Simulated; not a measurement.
# A hole started on one V atom in VClO (Pmmn), part 2 of 2

Question: is an added hole in VClO (Pmmn) a free carrier or a small polaron? The trial puts it on one V atom. The model is a cell of 48 host atoms; several levels of theory are compared, with their cost.

Plane-wave PAW DFT, PBEsol+U; relaxation of all atoms of a supercell at fixed charge in a uniform background; PAW set soft_1.

So far. Step 4 (States in the gap, PBEsol+U (5 eV)): Under PBEsol+U (5 eV) at the zone centre alone, the highest filled state is spin down, spread over 14 of 48 atoms, and the lowest empty one, 1.64 eV above it, is spin up, spread over 2 of 48 atoms. Step 4 (States in the gap, PBEsol+U (5 eV)): Uncorrected and at zero smearing, the relaxed cell lies 0.36 eV below the carrier in the undistorted cell.

## (5) Placing the level against the band edges

A charged cell interacts with its images and has another zero of potential than the host, so place-levels corrects and aligns it with a run of the defect-free crystal.

Input file levels.U5.yaml:

```yaml
host:
  run: host.U5.run
  pristine: true
states: [qp1_M-1_trap.U5.run, q0_M0_ideal.U5.run]
geometry_from:
  qp1_M-1_trap.U5.run: qp1_M-1_trap.U5relax.run
  q0_M0_ideal.U5.run: q0_M0_ideal.U5relax.run
  host.U5.run: host.U5relax.run
chemical_potentials: {}
```

Command:

```sh
> dft place-levels levels.U5.yaml -- --threads 4 --pin off --max-ram 9420MiB
```

Run time: 2 min. Hardware: 4 threads of Arm Neoverse V1, shared host.

Counted from the neutral cell, this state lies 0.09 eV below a free hole at the valence top.

## (6) Koopmans check

With the atoms held, the hole is filled again. If the energy is linear in the filling of the trapped state, its one-particle level equals the difference of the two total energies; the miss tells whether the cure for self-interaction is too weak or too strong.

Input file vertical.U5.yaml:

```yaml
host:
  run: host.U5.run
  pristine: true
states: [qp1_M-1_trap.U5.run, q0_M0_ideal.U5.run]
geometry_from:
  qp1_M-1_trap.U5.run: qp1_M-1_trap.U5relax.run
  q0_M0_ideal.U5.run: q0_M0_ideal.U5relax.run
  host.U5.run: host.U5relax.run
  qp1_M-1_trap.U5.at_q0.run: qp1_M-1_trap.U5relax.run
chemical_potentials: {}
epsilon: [4.61, 3.97, 3.24]
static_epsilon: [9.13, 9.05, 3.93]
vertical:
  - { from: qp1_M-1_trap.U5.run, to: qp1_M-1_trap.U5.at_q0.run, alignment: { sites: { defect_position: [0.375, 0.625, 0.109837] } } }
```

Command:

```sh
> dft place-levels vertical.U5.yaml -- --threads 4 --pin off --max-ram 9420MiB
```

The job ended after 0.63 s (4 threads).

For the trial state:

| vertical level from total energies (eV) | its correction (eV) | one-particle level at charge +1 (eV) | at charge 0 (eV) |
| --- | --- | --- | --- |
| 0.84 | -0.03 | 1.08 | 1.10 |

All above the valence top and corrected for the images. The level at charge +1 misses the vertical level by 0.24 eV, less than the image corrections that enter it (-0.52 eV on the one-particle level, -0.03 eV on the vertical one), so the test is rough.

## (7) Relaxing again with PBEsol+U (4 eV)

U goes from 5.0 to 4.0 eV, from the same distorted start, to see how the trapping follows it.

Input file qp1_M-1_trap.U4relax/input.yaml:

```yaml
crystal:
  lattice:
    - [6.65694836, 7.56533007, 0.0]
    - [-6.65694836, 7.56533007, 0.0]
    - [0.0, 0.0, 8.3486129]
  atoms:
    - { symbol: V, position: [0.125, 0.375, 0.109837], spin: 2.0 }
    - { symbol: V, position: [0.375, 0.125, 0.109837], spin: 2.0 }
[... 11 atom lines left out ...]
    - { symbol: V, position: [0.375, 0.625, 0.109837], spin: 1.0 }
[... 5 atom lines left out ...]
    - { symbol: Cl, position: [0.25, 0.75, 0.313605] }
[... 1 atom line left out ...]
    - { symbol: O, position: [0.256009, 0.743991, 0.96655] }
[... 1 atom line left out ...]
    - { symbol: O, position: [0.256345, 0.506345, 0.04435] }
[... 20 atom lines left out ...]
    - { symbol: O, position: [0.493991, 0.506009, 0.96655] }
[... 1 atom line left out ...]
    - { symbol: O, position: [0.493655, 0.743655, 0.04435] }
    - { symbol: O, position: [0.75, 0.5, 0.040757] }
  host:
    repeats: [2, 2, 1]
    atoms:
      - { symbol: V, position: [0.25, 0.75, 0.109837], spin: 2.0 }
      - { symbol: V, position: [0.75, 0.25, 0.109837], spin: 2.0 }
      # ... 10 more atoms of the perfect host
total_charge: 1
basis:
  ecutwfc: 420
  xc_grid: 2
hamiltonian:
  xc: pbesol
  hubbard:
    sites: [{ species: V, l: d, u_eff: 4.0 }]
    projectors: ortho-atomic
  pseudopotentials: { kind: paw, paw: { folder: soft_1 }, xc_functional: pbe }
kpoints:
  mp_grid: { grid: [1, 1, 1] }
magnetization:
  spin_polarized: true
  initial_magnetization: -1
  spin_locking: { lock_magnetization: hard }
scf:
  occupations: { method: fixed }
  max_iter: 80
output:
  forces: true
  charged_corrections:
    epsilon: [4.61, 3.97, 3.24]
    static_epsilon: [9.13, 9.05, 3.93]
    defect_position: [0.375, 0.625, 0.109837]
relax:
  f_tol: 0.025
  max_steps: 60
  random_displacement: { amplitude: 0.02, seed: 6396 }
checkpoint:
  write: "../qp1_M-1_trap.U4relax.run"
  compress: false
  write_wavefunctions: true
  write_every: 100000
```

Command:

```sh
> dft run input.yaml --threads 4 --pin off --max-ram 9420MiB --backend cpu --events-out ev --progress --plain --runs-dir out
```

Wall time 2.9 min (4 threads); peak memory 1.6 GiB; 11 min of CPU time.

The relaxation took 6 steps and gained 0.29 eV from the distorted start.

From the single point at the end of this step. Largest changes of the moments: -0.70 μB on V14, -0.03 μB on O47 and -0.03 μB on O24. The sizes of all changes add to about 0.9 μB, shared by 1.7 atoms in effect, 88 % of it within 3.2 Å of the largest: the carrier is localised at or next to the trial site.

The energy against the free carrier goes from -0.09 eV (PBEsol+U (5 eV)) to 0.03 eV, and the gap from 2.61 to 2.01 eV.

## (8) All levels of theory side by side

| level of theory | atoms | gap (eV) | atoms that share the moment | localised | energy against the free hole (eV) | Koopmans miss (eV) | time for the trial state |
| --- | --- | --- | --- | --- | --- | --- | --- |
| PBEsol+U (5 eV) | relaxed | 2.61 | 1.6 | yes | -0.09 | 0.24 | 3.1 min |
| PBEsol+U (4 eV) | relaxed | 2.01 | 1.7 | yes | 0.03 | -0.10 | 3.2 min |

## (9) Outcome

```
carrier localised (PBEsol+U (5 eV))                        : yes
carrier localised (PBEsol+U (4 eV))                        : yes
energy of the hole against its band edge (PBEsol+U (5 eV)) : -0.09 eV
energy of the hole against its band edge (PBEsol+U (4 eV)) : 0.03 eV
```

With PBEsol+U (4 eV) the hole is localised, mostly on V14, and lies within 0.1 eV of the free carrier (0.03 eV), too close to call. Among the unlike neighbours of V14, the distance changes most, or as much as any, to O47, from 1.98 to 1.86 Å (PBEsol+U (5 eV)). It stays localised at every relaxed level of theory in the table, while the energy, each against its own band edge, runs from -0.09 to 0.03 eV. The Koopmans misses change sign among the settings checked, so a setting between them would meet the condition as computed. The Koopmans misses (0.24 eV with PBEsol+U (5 eV) and 0.10 eV with PBEsol+U (4 eV)) allow no firm verdict on self-interaction, since a miss is smaller than the correction that enters it. U acts on all atoms of that kind, so it also moves the host's gap, from 2.01 to 2.61 eV over the rows with a level. The host's magnetic order was assumed (antiferromagnetic in the unit cell, high spin) and need not be the ground state. The total moment is locked, so a carrier of the other spin direction was not tried. The point with the carrier in the undistorted cell ran without the search for lower states. One trial site was relaxed, so another site or form can lie lower. Limits: sampling at the zone centre alone can move energies of charged and open-shell states by tenths of an eV or more in cells of this size; the images are only 8.3 Å apart; gap and trapping depend on the U chosen (V d 4.0 eV).

[Logs are printed without paths, hosts, clocks, repeated set-up lines and the standing remarks that a program may print on its own settings, such as how far it seeks lower states.]

[Hosts, paths, dates, database ids (printed as entryN), source tags and the programs' standing remarks are cut or masked in the printed files.]

[For some hosts the program warned that the k-mesh of the response run may be too coarse for force constants and the static dielectric constant; such warnings are not shown here.]
